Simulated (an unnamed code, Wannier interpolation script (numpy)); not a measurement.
# LiHg: Hall response under strain

How sensitive is the Hall response of LiHg to the lattice?

Calculated with the unnamed code; PBE, plane waves, spinors with spin–orbit coupling; Wannier interpolation.

The database entry behind the starting cell differs from later determinations by our own check (0.1 to 0.3 % short, probably kX units), so it need not match the best structure at ambient conditions.

### 1. Set-up

It takes space group Pm-3m (No. 221, cubic). The conventional cell has a = 3.287 Å, b = 3.287 Å, c = 3.287 Å, α = 90.00°, β = 90.00°, γ = 90.00°. Nearest to Li lie 8 Hg at 2.85 Å. Nearest to Hg lie 8 Li at 2.85 Å. Farther neighbours are not listed.

The cell is taken from the Crystallography Open Database. 

### 2. Self-consistent run, the unnamed code

Without spin–orbit coupling the spin Hall conductivity of a non-magnetic crystal vanishes, so the run uses two-component states. It also sets the energy scale for the windows of the Wannier step. A path through the zone is solved too, as a test for the model.

Contents of input.yaml:

```yaml
crystal:
  lattice:
    - [3.287, 0.0, 0.0]
    - [0.0, 3.287, 0.0]
    - [0.0, 0.0, 3.287]
  atoms:
    - { symbol: Li, position: [0.0, 0.0, 0.0] }
    - { symbol: Hg, position: [0.5, 0.5, 0.5] }
kpoints:
  mp_grid: { grid: [6, 6, 6] }
  band_path:
    path:
      - [0.0, 0.0, 0.0]
      - [0.0, 0.5, 0.0]
      - [0.5, 0.5, 0.0]
      - [0.0, 0.0, 0.0]
      - [0.5, 0.5, 0.5]
      - [0.0, 0.5, 0.0]
    npoints: 15
scf:
  occupations: { method: fermi_dirac, width: 0.05 }
  n_extra_bands: 15
  max_iter: 120
hamiltonian:
  xc: pbe
magnetization:
  noncollinear: true
  spin_orbit: true
output:
  write_bands: true
  eigenvalues: true
checkpoint:
  write: ck
```

Run with:

```sh
$ dft run input.yaml --threads 4 --pin off --max-ram 9216MiB --backend cpu --events-out ev --progress --plain --runs-dir out
```

Numbers of over 12 decimals in the logs are rounded to 6 here.

Log:

```text
scf.n_extra_bands = 15 over 23 filled bands (N_el = 23.0): the run solves 38 bands
Engine: dft, x86_64-unknown-linux-gnu
Pseudopotentials: kind: paw_fr
Pseudopotential: Li, paw_fr, valence charge 3, recommended cutoff 420 eV (normal), Li.paw#standard-fr
Pseudopotential: Hg, paw_fr, valence charge 20, recommended cutoff 420 eV (normal), Hg.paw#standard-fr
Functional definition: PBE
[...]
k-point 0: bands = [... 19 lower, 4.6917, 5.3007, 5.3007, 15.5785, 15.5785, 16.7201, 16.7201, 16.7201, ... 11 higher]
  k-point 1: bands = [... 19 lower, 4.6882, 5.2237, 5.2237, 14.0842, 14.0842, 16.6024, 16.6024, 17.3040, ... 11 higher]
  k-point 2: bands = [... 19 lower, 5.1171, 5.3439, 5.3439, 10.9096, 10.9096, 18.0750, 18.0750, 18.9091, ... 11 higher]
  k-point 19: bands = [... 19 lower, 5.3372, 12.3919, 12.3919, 12.5193, 12.5193, 14.1736, 14.1736, 14.1736, ... 11 higher]
[key lines of the parts left out:]
SCF converged after 7 iterations
Magnetization: |M| = 0.0000 μB,  M = (+0.0000, +0.0000, +0.0000) μB
Free energy (F): -14059.532086 eV
Fermi energy:    11.306092 eV
```

Elapsed: 2.8 s, on 4 threads of Intel Xeon Platinum 8488C (Sapphire Rapids), shared host; peak memory 0.47 GiB; 9.7 s of CPU time.

This step gave:

| Item | Value |
| --- | --- |
| Fermi energy | 11.31 eV |

The run, held to time reversal, converged; its Fermi energy lies at 11.31 eV on this program's zero.

### 3. Wannier functions

Hall sums need up to millions of k-points, far too many to solve directly. Wannier functions carry the Hamiltonian from a coarse mesh to any point. States in the frozen window are kept exactly on the mesh, and the wide outer window gives the s and p orbitals states to project on.

Trial orbitals: Li 2s, Li 2p, Hg 6s, Hg 6p and Hg 5d (26 spinor functions). The windows are counted from the Fermi energy of the run before: outer to 36.5 eV above it, frozen to 3.0 eV.

input.yaml, the sections that differ from step 2:

```yaml
kpoints:
  mp_grid: { grid: [6, 6, 6] }
checkpoint:
  read: ck
output:
  wannier:
    kmesh: [4, 4, 4]
    projections:
      - { species: Li, l: s, shell: 2 }
      - { species: Li, l: p, shell: 2 }
      - { species: Hg, l: s, shell: 6 }
      - { species: Hg, l: p, shell: 6 }
      - { species: Hg, l: d, shell: 5 }
    seedname: w
    disentanglement: { window: [2.61, 47.86], frozen_window: [2.61, 14.31] }
# crystal, scf, hamiltonian, magnetization: as in step 2
```

Log:

```text
Li: the file doesn't list 2p, so it is added from the neutral free atom; the dataset's partial waves leave at most 2.1e-5 of an orbital's norm unspanned inside its sphere
Hg: the file doesn't list 6p, so it is added from the neutral free atom; the dataset's partial waves leave at most 1.8e-3 of an orbital's norm unspanned inside its sphere
[...]
Crystal: 2 atoms, lattice volume = 35.514 Å³
[...]
k-point 0: bands = [... 19 lower, 4.6916, 5.3006, 5.3006, 15.5785, 15.5785, 16.7201, 16.7201, 16.7201, ... 11 higher]
  k-point 1: bands = [... 19 lower, 4.6881, 5.2237, 5.2237, 14.0842, 14.0842, 16.6024, 16.6024, 17.3040, ... 11 higher]
  k-point 2: bands = [... 19 lower, 5.1170, 5.3439, 5.3439, 10.9096, 10.9096, 18.0749, 18.0749, 18.9091, ... 11 higher]
  k-point 19: bands = [... 19 lower, 5.3371, 12.3919, 12.3919, 12.5193, 12.5193, 14.1736, 14.1736, 14.1736, ... 11 higher]
[key lines of the parts left out:]
SCF converged after 2 iterations
Magnetization: |M| = 0.0000 μB,  M = (+0.0000, +0.0000, +0.0000) μB
Free energy (F): -14059.532086 eV
Fermi energy:    11.306085 eV
```

Run time: 5.8 s. Hardware: 4 threads; peak memory 0.55 GiB; 17 s of CPU time.

The run warns that some states missed the solver's threshold; the test on the path below shows whether that reached the model.

The run wrote the overlaps, projections and energies for the next step.

### 4. Sums over the zone

Now the model is summed over the zone. Several meshes show the convergence; the finer ones use the symmetry of the state to skip equivalent points.

A script picks the subspace from the projections, lowers the spread by a short descent, and takes spin and orbital operators from the orthonormalised projections. Pairs of states closer than 0.02 eV are damped in the spin and orbital sums (the key broadening serves the optics alone). Meshes are rounded to multiples of the Wannier mesh, and the results are averaged over the point group, which imposes its zeros and equalities. The tops of the windows are set anew from the energies on the Wannier mesh. The key l_leaves_out drops the listed p shells from the orbital operator. 

Contents of berry.in:

```
seed = w
model = projections
fermi_energy = 11.30609
temperature = 100
threads = 4
electrons = 13
meshes = 28 28 28  64 64 64  96 96 96
reduce_mesh = true
outer_window = 2.61 46.13
frozen_window = 2.61 14.31
subspace_iterations = 15
spread_steps = 150
start = atomic
l_leaves_out = 2 4  # p shells of the metals
broadening = 0.1
bands_file = bands.tsv
path = 0 0 0  0 0.5 0  0.5 0.5 0  0 0 0  0.5 0.5 0.5  0 0.5 0
check_window = 1.5
```

Run with:

```sh
$ python berry.py berry.in
```

Log:

```text
Wannier interpolation of Berry-phase quantities

 bands 78, functions 26, k-points 64 (4 4 4), neighbours 6
 states in the outer window: 54 to 64; frozen: 12 to 18
 subspace: Omega_I = 20.2479 A^2 after 15 iterations; least singular value of the projections 8.70e-02; spread descent 29 steps; share on the trial orbitals 0.9837
 total spread 32.8787 A^2
   n      centre (A)                     spread (A^2)
   1    0.0000    0.0000    0.0000     1.5874
   2    0.0000    0.0000    0.0000     1.5874
   3    0.0000    0.0000    0.0000     1.3409
   4    0.0000    0.0000    0.0000     1.3409
   5    0.0000    0.0000    0.0000     1.3410
   6    0.0000    0.0000    0.0000     1.3410
[...]
sums are averaged over 96 operations of the point group (48 with time reversal)
 Fermi level of the model for 13 electrons at 100 K: 11.0584 eV (-248 meV from the typed one)

 bands on the path within 1.5 eV of the Fermi level: miss against the run's own, r.m.s. 110.4 meV, largest 276 meV (168 levels)
 model ready after 6 s

 anomalous Hall conductivity at the Fermi level (S/cm)
   mesh            T = 0: yz          zx          xy    |  T: yz          zx          xy       seconds   points summed
   28   28   28          0.0         0.0         0.0  |         0.0         0.0         0.0       8.0     21952
   64   64   64          0.0         0.0         0.0  |         0.0         0.0         0.0       4.0     10560
   96   96   96          0.0         0.0         0.0  |         0.0         0.0         0.0      11.0     29120
 mesh 28 28 28: spin Hall z:xy x:yz y:zx     330.9     330.9     330.9; orbital    -164.3    -164.3    -164.3; Nernst   0.000   0.000   0.000
 mesh 64 64 64: spin Hall z:xy x:yz y:zx     332.0     332.0     332.0; orbital    -164.0    -164.0    -164.0; Nernst   0.000   0.000   0.000
 mesh 96 96 96: spin Hall z:xy x:yz y:zx     332.9     332.9     332.9; orbital    -164.0    -164.0    -164.0; Nernst   0.000   0.000   0.000
 largest part removed by the averaging on the shifted mesh 28 28 28 (noise of model and mesh): ahc 0, shc 5, ohc 1

 at the Fermi level, T = 100 K: states below 13.000, density of states 0.640 /eV a cell
[...]
plasma energies xx yy zz (eV):    7.811    7.811    7.811
[...]
spin Hall conductivity ((hbar/e) S/cm); rows current, columns field
   x         0.0        0.0        0.0
             0.0        0.0      332.9
             0.0     -332.9        0.0
   y         0.0        0.0     -332.9
             0.0        0.0        0.0
           332.9        0.0        0.0
   z         0.0      332.9        0.0
          -332.9        0.0        0.0
             0.0        0.0        0.0
 orbital (atom-centred) Hall conductivity ((hbar/e) S/cm); rows current, columns field
   x         0.0        0.0        0.0
             0.0        0.0     -164.0
             0.0      164.0        0.0
   y         0.0        0.0      164.0
             0.0        0.0        0.0
          -164.0        0.0        0.0
   z         0.0     -164.0        0.0
           164.0        0.0        0.0
             0.0        0.0        0.0
[...]
done after 29 s
```

Run time: 29 s. Hardware: 4 threads; peak memory 0.23 GiB.

The model misses the run's bands near the Fermi energy by more than 50 meV r.m.s. or 400 meV, so its sums are not taken as properties.

Read from the output:

| Quantity | Value |
| --- | --- |
| least singular value of the projections | 0.08698 |
| miss along the path near the Fermi energy, r.m.s. | 0.1104 eV |
| miss along the path near the Fermi energy, largest | 0.2759 eV |

### 5. The state with spin–orbit coupling, the unnamed code

The cell is changed (volume strain +0.030, counted from the unstrained cell), and the chain is run anew.

The cell differs from the one that the last finished run ended in (a 3.287 → 3.320 Å, b 3.287 → 3.320 Å, c 3.287 → 3.320 Å).

input.yaml, the sections that differ from step 3:

```yaml
crystal:
  lattice:
    - [3.31954667, 0.0, 0.0]
    - [0.0, 3.31954667, 0.0]
    - [0.0, 0.0, 3.31954667]
  atoms:
    - { symbol: Li, position: [0.0, 0.0, 0.0] }
    - { symbol: Hg, position: [0.5, 0.5, 0.5] }
kpoints:
  mp_grid: { grid: [6, 6, 6] }
  band_path:
    path:
      - [0.0, 0.0, 0.0]
      - [0.0, 0.5, 0.0]
      - [0.5, 0.5, 0.0]
      - [0.0, 0.0, 0.0]
      - [0.5, 0.5, 0.5]
      - [0.0, 0.5, 0.0]
    npoints: 15
output:
  write_bands: true
  eigenvalues: true
checkpoint:
  write: ck
# scf, hamiltonian, magnetization: as in step 3
```

Run with:

```sh
$ dft run input.yaml --threads 4 --pin off --max-ram 9216MiB --backend cpu --events-out ev --progress --plain --runs-dir out
```

Log:

```text
[...]
Crystal: 2 atoms, lattice volume = 36.579 Å³
Basis set: ecut = 420 eV, 739 PW (Γ)
Bands: 38, of which v1, the nominal top of the filled ones, is band 23 counted from 1 (22 counted from 0)
Symmetry: 48 space group operations + 48 with time reversal
[...]
k-points: 20 of 216
Projection manifold: j_resolved (fully-relativistic pseudo-atomic orbitals)
[...]
k-point 0: bands = [... 19 lower, 4.3172, 4.9005, 4.9005, 15.0928, 15.0928, 16.2185, 16.2185, 16.2185, ... 11 higher]
  k-point 1: bands = [... 19 lower, 4.3211, 4.8282, 4.8282, 13.6037, 13.6037, 16.0919, 16.0919, 16.7848, ... 11 higher]
  k-point 2: bands = [... 19 lower, 4.7265, 4.9812, 4.9812, 10.4800, 10.4800, 17.5207, 17.5207, 18.3463, ... 11 higher]
  k-point 19: bands = [... 19 lower, 4.9281, 11.7725, 11.7725, 12.0981, 12.0981, 13.7112, 13.7112, 13.7112, ... 11 higher]
[key lines of the parts left out:]
SCF converged after 7 iterations
Magnetization: |M| = 0.0000 μB,  M = (+0.0000, +0.0000, +0.0000) μB
Free energy (F): -14059.538229 eV
Fermi energy:    10.884066 eV
```

The job ended after 2.6 s (4 threads; peak memory 0.46 GiB).

This step gave:

| Property | Result |
| --- | --- |
| Fermi energy | 10.88 eV |

The run, held to time reversal, converged; its Fermi energy lies at 10.88 eV on this program's zero.

### 6. Overlaps and projections

The Wannier step is made anew for this run.

Trial orbitals: Li 2s, Li 2p, Hg 6s, Hg 6p and Hg 5d (26 spinor functions). The windows are counted from the Fermi energy of the run before: outer to 35.8 eV above it, frozen to 3.0 eV.

input.yaml, the sections that differ from step 5:

```yaml
kpoints:
  mp_grid: { grid: [6, 6, 6] }
checkpoint:
  read: ck
output:
  wannier:
    kmesh: [4, 4, 4]
    projections:
      - { species: Li, l: s, shell: 2 }
      - { species: Li, l: p, shell: 2 }
      - { species: Hg, l: s, shell: 6 }
      - { species: Hg, l: p, shell: 6 }
      - { species: Hg, l: d, shell: 5 }
    seedname: w
    disentanglement: { window: [2.27, 46.72], frozen_window: [2.27, 13.88] }
# crystal, scf, hamiltonian, magnetization: as in step 5
```

Log:

```text
[...]
Crystal: 2 atoms, lattice volume = 36.579 Å³
Basis set: ecut = 420 eV, 739 PW (Γ)
Bands: 38, of which v1, the nominal top of the filled ones, is band 23 counted from 1 (22 counted from 0)
Symmetry: 48 space group operations + 48 with time reversal
[...]
k-points: 20 of 216
Projection manifold: j_resolved (fully-relativistic pseudo-atomic orbitals)
[...]
k-point 0: bands = [... 19 lower, 4.3172, 4.9004, 4.9004, 15.0928, 15.0928, 16.2185, 16.2185, 16.2185, ... 11 higher]
  k-point 1: bands = [... 19 lower, 4.3210, 4.8282, 4.8282, 13.6037, 13.6037, 16.0919, 16.0919, 16.7848, ... 11 higher]
  k-point 2: bands = [... 19 lower, 4.7264, 4.9812, 4.9812, 10.4800, 10.4800, 17.5207, 17.5207, 18.3463, ... 11 higher]
  k-point 19: bands = [... 19 lower, 4.9281, 11.7725, 11.7725, 12.0981, 12.0981, 13.7112, 13.7112, 13.7112, ... 11 higher]
[key lines of the parts left out:]
SCF converged after 2 iterations
Magnetization: |M| = 0.0000 μB,  M = (+0.0000, +0.0000, +0.0000) μB
Free energy (F): -14059.538229 eV
Fermi energy:    10.884062 eV
```

Elapsed: 5.5 s, on 4 threads; peak memory 0.57 GiB; 16 s of CPU time.

The run warns that some states missed the solver's threshold; the test on the path below shows whether that reached the model.

The run wrote the overlaps, projections and energies for the next step.

### 7. Interpolation on dense meshes

The script again builds its own model from the overlaps and sums it.

berry.in, as its differences from that of step 4:

```diff
@@ -2,3 +2,3 @@
 model = projections
-fermi_energy = 11.30609
+fermi_energy = 10.88407
 temperature = 100
@@ -8,4 +8,4 @@
 reduce_mesh = true
-outer_window = 2.61 46.13
-frozen_window = 2.61 14.31
+outer_window = 2.27 44.89
+frozen_window = 2.27 13.88
 subspace_iterations = 15
```

Run with:

```sh
$ python berry.py berry.in
```

Log:

```text
Wannier interpolation of Berry-phase quantities

 bands 78, functions 26, k-points 64 (4 4 4), neighbours 6
 states in the outer window: 54 to 64; frozen: 12 to 18
 subspace: Omega_I = 20.4883 A^2 after 15 iterations; least singular value of the projections 9.05e-02; spread descent 43 steps; share on the trial orbitals 0.9835
 total spread 33.2788 A^2
   n      centre (A)                     spread (A^2)
   1    0.0000    0.0000    0.0000     1.6090
   2    0.0000    0.0000    0.0000     1.6090
   3    0.0000    0.0000    0.0000     1.3641
   4    0.0000    0.0000    0.0000     1.3641
   5    0.0000    0.0000    0.0000     1.3641
   6    0.0000    0.0000    0.0000     1.3641
[...]
sums are averaged over 96 operations of the point group (48 with time reversal)
 Fermi level of the model for 13 electrons at 100 K: 10.6430 eV (-241 meV from the typed one)

 bands on the path within 1.5 eV of the Fermi level: miss against the run's own, r.m.s. 105.8 meV, largest 263 meV (168 levels)
 model ready after 6 s

 anomalous Hall conductivity at the Fermi level (S/cm)
   mesh            T = 0: yz          zx          xy    |  T: yz          zx          xy       seconds   points summed
   28   28   28          0.0         0.0         0.0  |         0.0         0.0         0.0       7.2     21952
   64   64   64          0.0         0.0         0.0  |         0.0         0.0         0.0       3.6     10560
   96   96   96          0.0         0.0         0.0  |         0.0         0.0         0.0       9.6     29120
 mesh 28 28 28: spin Hall z:xy x:yz y:zx     327.7     327.7     327.7; orbital    -172.2    -172.2    -172.2; Nernst   0.000   0.000   0.000
 mesh 64 64 64: spin Hall z:xy x:yz y:zx     328.5     328.5     328.5; orbital    -171.9    -171.9    -171.9; Nernst   0.000   0.000   0.000
 mesh 96 96 96: spin Hall z:xy x:yz y:zx     328.5     328.5     328.5; orbital    -171.9    -171.9    -171.9; Nernst   0.000   0.000   0.000
 largest part removed by the averaging on the shifted mesh 28 28 28 (noise of model and mesh): ahc 0, shc 7, ohc 1

 at the Fermi level, T = 100 K: states below 13.000, density of states 0.648 /eV a cell
[...]
plasma energies xx yy zz (eV):    7.586    7.586    7.586
[...]
spin Hall conductivity ((hbar/e) S/cm); rows current, columns field
   x         0.0        0.0        0.0
             0.0        0.0      328.5
             0.0     -328.5        0.0
   y         0.0        0.0     -328.5
             0.0        0.0        0.0
           328.5        0.0        0.0
   z         0.0      328.5        0.0
          -328.5        0.0        0.0
             0.0        0.0        0.0
 orbital (atom-centred) Hall conductivity ((hbar/e) S/cm); rows current, columns field
   x         0.0        0.0        0.0
             0.0        0.0     -171.9
             0.0      171.9        0.0
   y         0.0        0.0      171.9
             0.0        0.0        0.0
          -171.9        0.0        0.0
   z         0.0     -171.9        0.0
           171.9        0.0        0.0
             0.0        0.0        0.0
[...]
done after 26 s
```

Wall time 26 s (4 threads); peak memory 0.23 GiB; 93 s of CPU time.

The model misses the run's bands near the Fermi energy by more than 50 meV r.m.s. or 400 meV, so its sums are not taken as properties.

Numbers from this step:

| Quantity | Value |
| --- | --- |
| least singular value of the projections | 0.09048 |
| miss along the path near the Fermi energy, r.m.s. | 0.1058 eV |
| miss along the path near the Fermi energy, largest | 0.2627 eV |

### 8. Self-consistent run, the unnamed code

The cell is changed (volume strain -0.060, counted from the unstrained cell), and the chain is run anew.

The cell differs from the one that the last finished run ended in (a 3.320 → 3.220 Å, b 3.320 → 3.220 Å, c 3.320 → 3.220 Å).

input.yaml, the sections that differ from step 6:

```yaml
crystal:
  lattice:
    - [3.21989954, 0.0, 0.0]
    - [0.0, 3.21989954, 0.0]
    - [0.0, 0.0, 3.21989954]
  atoms:
    - { symbol: Li, position: [0.0, 0.0, 0.0] }
    - { symbol: Hg, position: [0.5, 0.5, 0.5] }
kpoints:
  mp_grid: { grid: [7, 7, 7] }
  band_path:
    path:
      - [0.0, 0.0, 0.0]
      - [0.0, 0.5, 0.0]
      - [0.5, 0.5, 0.0]
      - [0.0, 0.0, 0.0]
      - [0.5, 0.5, 0.5]
      - [0.0, 0.5, 0.0]
    npoints: 15
output:
  write_bands: true
  eigenvalues: true
checkpoint:
  write: ck
# scf, hamiltonian, magnetization: as in step 6
```

Run with:

```sh
$ dft run input.yaml --threads 4 --pin off --max-ram 9216MiB --backend cpu --events-out ev --progress --plain --runs-dir out
```

Log:

```text
[...]
Crystal: 2 atoms, lattice volume = 33.383 Å³
Basis set: ecut = 420 eV, 619 PW (Γ)
Bands: 38, of which v1, the nominal top of the filled ones, is band 23 counted from 1 (22 counted from 0)
Symmetry: 48 space group operations + 48 with time reversal
[...]
k-points: 20 of 343
Projection manifold: j_resolved (fully-relativistic pseudo-atomic orbitals)
[...]
k-point 0: bands = [... 19 lower, 5.4993, 6.1622, 6.1622, 16.6369, 16.6369, 17.8137, 17.8137, 17.8137, ... 11 higher]
  k-point 1: bands = [... 19 lower, 5.4845, 6.0944, 6.0944, 15.5614, 15.5614, 17.5926, 17.5926, 18.2744, ... 11 higher]
  k-point 2: bands = [... 19 lower, 5.7589, 5.9823, 5.9823, 12.7861, 12.7861, 18.7400, 18.7400, 19.5586, ... 11 higher]
  k-point 19: bands = [... 19 lower, 6.1352, 11.6423, 11.6423, 13.9303, 13.9303, 14.9853, 14.9853, 15.6039, ... 11 higher]
[key lines of the parts left out:]
SCF converged after 7 iterations
Magnetization: |M| = 0.0000 μB,  M = (+0.0000, +0.0000, +0.0000) μB
Free energy (F): -14059.578883 eV
Fermi energy:    12.264210 eV
```

Run time: 2.7 s. Hardware: 4 threads; peak memory 0.46 GiB; 9.4 s of CPU time.

This step gave:

* Fermi energy: 12.26 eV

The run, held to time reversal, converged; its Fermi energy lies at 12.26 eV on this program's zero.

[end of part 1 of 2]

[Logs and program files are shortened in this print: banners, set-up blocks, solver, clock and traceback lines can be left out without a mark of their own.]

[Logs are printed without paths, hosts, clocks, repeated set-up lines and the standing remarks that a program may print on its own settings, such as how far it seeks lower states.]

[Hosts, paths, dates, database ids (printed as entryN), source tags and the programs' standing remarks are cut or masked in the printed files.]

[Where a cell is said to come from a database of computed structures, the database is the Materials Project.]

[Lattice constants of own cells that a recipe calls measured were typed without a cited source.]
